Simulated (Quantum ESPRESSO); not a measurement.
# Band extrema and thermoelectric coefficients of TiO2, part 4 of 7

Aim: where do the bands of TiO2 have their extrema, how heavy are electrons and holes, and what Seebeck coefficient follows?

Quantum ESPRESSO 7.5; DFT PBEsol, scalar-relativistic, plane waves, GBRV ultrasoft pseudopotentials.

So far, gap on the ground-state mesh (eV): step 2 (a first look on a coarse mesh) 1.76; step 3 (relaxation) 1.79. The relaxed cell has a = 8.327 Å (conventional setting).

## 5. Band mesh and path

Transport needs the bands over the whole zone. They are solved at fixed density on 10×10×10 points, with empty bands.

The input, nscf.in:

```
 &control
  verbosity = 'high'
    calculation='nscf',
    prefix='x',
    outdir='./tmp',
    pseudo_dir='./pseudo',
 /
 &system
  nbnd = 66
    ibrav=0,
    nat=12,
    ntyp=2,
    ecutwfc=45.0,
    ecutrho=270.0,
    occupations='fixed',
 /
 &electrons
  diago_full_acc = .true.
  diago_thr_init = 1.0d-9
    conv_thr=1.0d-12,
    mixing_beta=0.7,
    electron_maxstep=100,
 /
ATOMIC_SPECIES
 Ti     47.8670  Ti.upf
 O      15.9990  O.upf
CELL_PARAMETERS angstrom
     0.000000000    4.163546220    4.163546220
     4.163546220    0.000000000    4.163546220
     4.163546220    4.163546220    0.000000000
ATOMIC_POSITIONS crystal
 Ti     0.625000000   0.625000000   0.125000000
 Ti     0.125000000   0.625000000   0.625000000
 Ti     0.625000000   0.125000000   0.625000000
 Ti     0.625000000   0.625000000   0.625000000
 O      0.390332907   0.390332907   0.390332907
 O      0.390332907   0.829001278   0.390332907
 O      0.390332907   0.390332907   0.829001278
 O      0.829001278   0.390332907   0.390332907
 O      0.859667093   0.859667093   0.420998722
 O      0.420998722   0.859667093   0.859667093
 O      0.859667093   0.420998722   0.859667093
 O      0.859667093   0.859667093   0.859667093
K_POINTS automatic
 10 10 10 0 0 0
```

Command:

```
$ OMP_NUM_THREADS=1 mpirun -n 4 pw.x -nk 4 -in nscf.in > nscf.out
```

What it wrote:

```text
[banner, memory and clock lines left out]
Program PWSCF v.7.5

     Atomic positions and unit cell read from directory:
     ./tmp/x.save/

     Message from routine setup:
     using ibrav=0 with symmetry is DISCOURAGED, use correct ibrav instead

     G-vector sticks info

     bravais-lattice index     =            0
     lattice parameter (alat)  =      11.1270  a.u.
     unit-cell volume          =     974.1297 (a.u.)^3
     number of atoms/cell      =           12
     number of atomic types    =            2
     number of electrons       =        96.00
     number of Kohn-Sham states=           66
     kinetic-energy cutoff     =      45.0000  Ry
     charge density cutoff     =     270.0000  Ry
     Exchange-correlation= SLA  PW   PSX  PSC
                           (   1   4  10   8   0   0   0)

     celldm(1)=  11.126979  celldm(2)=   0.000000  celldm(3)=   0.000000
     celldm(4)=   0.000000  celldm(5)=   0.000000  celldm(6)=   0.000000

     crystal axes: (cart. coord. in units of alat)
               a(1) = (   0.000000   0.707107   0.707107 )
               a(2) = (   0.707107   0.000000   0.707107 )
               a(3) = (   0.707107   0.707107   0.000000 )

     reciprocal axes: (cart. coord. in units 2 pi/alat)
               b(1) = ( -0.707107  0.707107  0.707107 )
               b(2) = (  0.707107 -0.707107  0.707107 )
               b(3) = (  0.707107  0.707107 -0.707107 )

     PseudoPot. # 1 for Ti read from file:
     ./pseudo/Ti.upf
     Pseudo is Ultrasoft + core correction, Zval = 12.0
     Using radial grid of  851 points,  6 beta functions with:
                l(1) =   0
                l(2) =   0
                l(3) =   1
                l(4) =   1
                l(5) =   2
                l(6) =   2
     Q(r) pseudized with  6 coefficients,  rinner =    1.000   1.000   1.000
                                                       1.000   1.000

     PseudoPot. # 2 for O  read from file:
     ./pseudo/O.upf
     Pseudo is Ultrasoft + core correction, Zval =  6.0
     Using radial grid of  737 points,  5 beta functions with:
                l(1) =   0
                l(2) =   0
                l(3) =   1
                l(4) =   1
                l(5) =   2
     Q(r) pseudized with  8 coefficients,  rinner =    0.900   0.900   0.900
                                                       0.900   0.900

     atomic species   valence    mass     pseudopotential
     Ti               12.00    47.86700     Ti( 1.00)
     O                 6.00    15.99900     O ( 1.00)

     48 Sym. Ops., with inversion, found (24 have fractional translation)

   Cartesian axes

     site n.     atom                  positions (alat units)
         1        Ti     tau(   1) = (   0.5303301   0.5303301   0.8838835  )
         2        Ti     tau(   2) = (   0.8838835   0.5303301   0.5303301  )
         3        Ti     tau(   3) = (   0.5303301   0.8838835   0.5303301  )
         4        Ti     tau(   4) = (   0.8838835   0.8838835   0.8838835  )
         5        O      tau(   5) = (   0.5520141   0.5520141   0.5520141  )
         6        O      tau(   6) = (   0.8621995   0.5520141   0.8621995  )
         7        O      tau(   7) = (   0.8621995   0.8621995   0.5520141  )
         8        O      tau(   8) = (   0.5520141   0.8621995   0.8621995  )
         9        O      tau(   9) = (   0.9055675   0.9055675   1.2157529  )
        10        O      tau(  10) = (   1.2157529   0.9055675   0.9055675  )
        11        O      tau(  11) = (   0.9055675   1.2157529   0.9055675  )
        12        O      tau(  12) = (   1.2157529   1.2157529   1.2157529  )

   Crystallographic axes

     site n.     atom                  positions (cryst. coord.)
         1        Ti     tau(   1) = (  0.6250000  0.6250000  0.1250000  )
         2        Ti     tau(   2) = (  0.1250000  0.6250000  0.6250000  )
         3        Ti     tau(   3) = (  0.6250000  0.1250000  0.6250000  )
         4        Ti     tau(   4) = (  0.6250000  0.6250000  0.6250000  )
         5        O      tau(   5) = (  0.3903329  0.3903329  0.3903329  )
         6        O      tau(   6) = (  0.3903329  0.8290013  0.3903329  )
         7        O      tau(   7) = (  0.3903329  0.3903329  0.8290013  )
         8        O      tau(   8) = (  0.8290013  0.3903329  0.3903329  )
         9        O      tau(   9) = (  0.8596671  0.8596671  0.4209987  )
        10        O      tau(  10) = (  0.4209987  0.8596671  0.8596671  )
        11        O      tau(  11) = (  0.8596671  0.4209987  0.8596671  )
        12        O      tau(  12) = (  0.8596671  0.8596671  0.8596671  )

     number of k points=    47
                       cart. coord. in units 2pi/alat
        k(    1) = (   0.0000000   0.0000000   0.0000000), wk =   0.0020000
        k(    2) = (   0.0707107   0.0707107  -0.0707107), wk =   0.0160000
        k(    3) = (   0.1414214   0.1414214  -0.1414214), wk =   0.0160000
        k(    4) = (   0.2121320   0.2121320  -0.2121320), wk =   0.0160000
        k(    5) = (   0.2828427   0.2828427  -0.2828427), wk =   0.0160000
        k(    6) = (  -0.3535534  -0.3535534   0.3535534), wk =   0.0080000
        [...]

                       cryst. coord.
        k(    1) = (   0.0000000   0.0000000   0.0000000), wk =   0.0020000
        k(    2) = (  -0.0000000  -0.0000000   0.1000000), wk =   0.0160000
        k(    3) = (  -0.0000000  -0.0000000   0.2000000), wk =   0.0160000
        k(    4) = (   0.0000000   0.0000000   0.3000000), wk =   0.0160000
        k(    5) = (  -0.0000000  -0.0000000   0.4000000), wk =   0.0160000
        k(    6) = (  -0.0000000  -0.0000000  -0.5000000), wk =   0.0080000
        [...]

     Dense  grid:    72929 G-vectors     FFT dimensions: (  60,  60,  60)

     Smooth grid:    39693 G-vectors     FFT dimensions: (  48,  48,  48)

     Dynamical RAM for                 wfc:       5.00 MB

     Dynamical RAM for     wfc (w. buffer):       5.00 MB

     Dynamical RAM for           str. fact:       2.23 MB

     Dynamical RAM for           local pot:       0.00 MB

     Dynamical RAM for          nlocal pot:      13.34 MB

     Dynamical RAM for                qrad:       2.64 MB

     Dynamical RAM for          rho,v,vnew:       8.28 MB

     Dynamical RAM for           G-vectors:       4.48 MB

     Dynamical RAM for          h,s,v(r/c):       0.80 MB

     Dynamical RAM for          <psi|beta>:       0.18 MB

     Dynamical RAM for                 psi:      10.00 MB

     Dynamical RAM for                hpsi:      10.00 MB

     Dynamical RAM for                spsi:      10.00 MB

     Dynamical RAM for      wfcinit/wfcrot:      10.10 MB

     Dynamical RAM for           addusdens:      54.81 MB

     Check: negative core charge=   -0.000005

     The potential is recalculated from file :
     ./tmp/x.save/charge-density

     negative rho (up, down):  4.679E-03 0.000E+00
     Starting wfcs are   72 randomized atomic wfcs

     Band Structure Calculation
     Davidson diagonalization with overlap

     Computing kpt #:     1  of    12 on this pool

     Computing kpt #:     2  of    12 on this pool

     Computing kpt #:     3  of    12 on this pool

     Computing kpt #:     4  of    12 on this pool

     Computing kpt #:     5  of    12 on this pool

     Computing kpt #:     6  of    12 on this pool

     Computing kpt #:     7  of    12 on this pool

     Computing kpt #:     8  of    12 on this pool

     Computing kpt #:     9  of    12 on this pool

     Computing kpt #:    10  of    12 on this pool

     Computing kpt #:    11  of    12 on this pool

     Computing kpt #:    12  of    12 on this pool

     ethr =  1.00E-09,  avg # of iterations = 30.7

     End of band structure calculation

          k = 0.0000 0.0000 0.0000 (  4957 PWs)   bands (ev):

   -49.9551 -49.8659 -49.8659 -49.8659 -26.8853 -26.5299 -26.5299 -26.5299
   -26.3275 -26.3275 -26.1318 -26.1318 -26.1318 -26.0672 -26.0672 -26.0672
   -11.4833 -10.4753 -10.4753 -10.4753  -9.7574  -9.5615  -9.5615  -9.5615
     0.9094   1.6080   1.6080   1.6080   2.1818   2.1818   3.1694   3.1694
     3.1735   3.1735   3.1735   3.3525   4.5587   4.5587   4.5587   4.9709
     4.9709   4.9709   5.1191   5.1191   5.1191   5.9755   5.9755   5.9755
     7.8053   7.8053   9.4185   9.4185   9.4185   9.9790   9.9790   9.9790
    10.0010  10.0958  10.0958  10.0958  12.7408  12.7408  12.7408  13.0391
    13.0391  13.0391

          k = 0.0707 0.0707-0.0707 (  4981 PWs)   bands (ev):

   -49.9534 -49.8675 -49.8659 -49.8659 -26.8734 -26.5269 -26.5236 -26.5236
   -26.3265 -26.3265 -26.1377 -26.1377 -26.1318 -26.0842 -26.0691 -26.0691
   -11.4531 -10.4734 -10.4574 -10.4574  -9.7817  -9.5809  -9.5809  -9.5749
     0.9620   1.6496   1.6496   1.6754   2.1927   2.1927   3.1108   3.1108
     3.1570   3.1929   3.1929   3.3312   4.5257   4.5613   4.5613   4.9019
     4.9128   4.9128   5.1091   5.1091   5.1453   5.8706   5.9755   5.9755
     7.8879   7.8879   9.4339   9.4339   9.4562   9.9709   9.9709   9.9789
    10.0064  10.0845  10.0845  10.1083  12.7156  12.7156  12.7279  12.9968
    12.9968  13.0208

          k = 0.1414 0.1414-0.1414 (  4957 PWs)   bands (ev):

[...]
12.8603  12.9729

          k = 0.2121 0.2121-0.2121 (  4948 PWs)   bands (ev):

[...]
12.6996  12.9135

     [... levels at further points cut ...]
          k =-0.7071 0.2828 0.0000 (  4992 PWs)   bands (ev):

   -49.9107 -49.9107 -49.8659 -49.8659 -26.5825 -26.5825 -26.3921 -26.3921
   -26.3204 -26.3204 -26.2848 -26.2848 -26.1902 -26.1902 -26.1152 -26.1152
   -10.6956 -10.6956 -10.1513 -10.1513  -9.9841  -9.9841  -9.9009  -9.9009
     2.1487   2.1487   2.3155   2.3155   2.6226   2.6226   2.6598   2.6598
     2.9641   2.9641   3.3939   3.3939   3.6086   3.6086   3.9445   3.9445
     4.6549   4.6549   5.0611   5.0611   5.4534   5.4534   5.5838   5.5838
     9.1661   9.1661   9.2863   9.2863   9.7521   9.7521   9.9329   9.9329
    10.1477  10.1477  10.1974  10.1974  12.1194  12.1194  12.4411  12.4411
    12.6643  12.6643

     highest occupied, lowest unoccupied level (ev):     6.0096    7.8053

     XML data file, pseudopotentials, collected wavefunctions
```

Elapsed: 59 s, on 4 MPI ranks of Arm Neoverse V1, shared host; peak memory 0.12 GiB.

This step gave:

* gap on the band mesh: 1.796 eV

(Part 4 of 7 ends here.)

[Launcher and loader lines and one remark on files are left out of these logs.]

[Logs are printed without paths, hosts, clocks, repeated set-up lines and the standing remarks that a program may print on its own settings, such as how far it seeks lower states.]

[Hosts, paths, dates, database ids (printed as entryN), source tags and the programs' standing remarks are cut or masked in the printed files.]
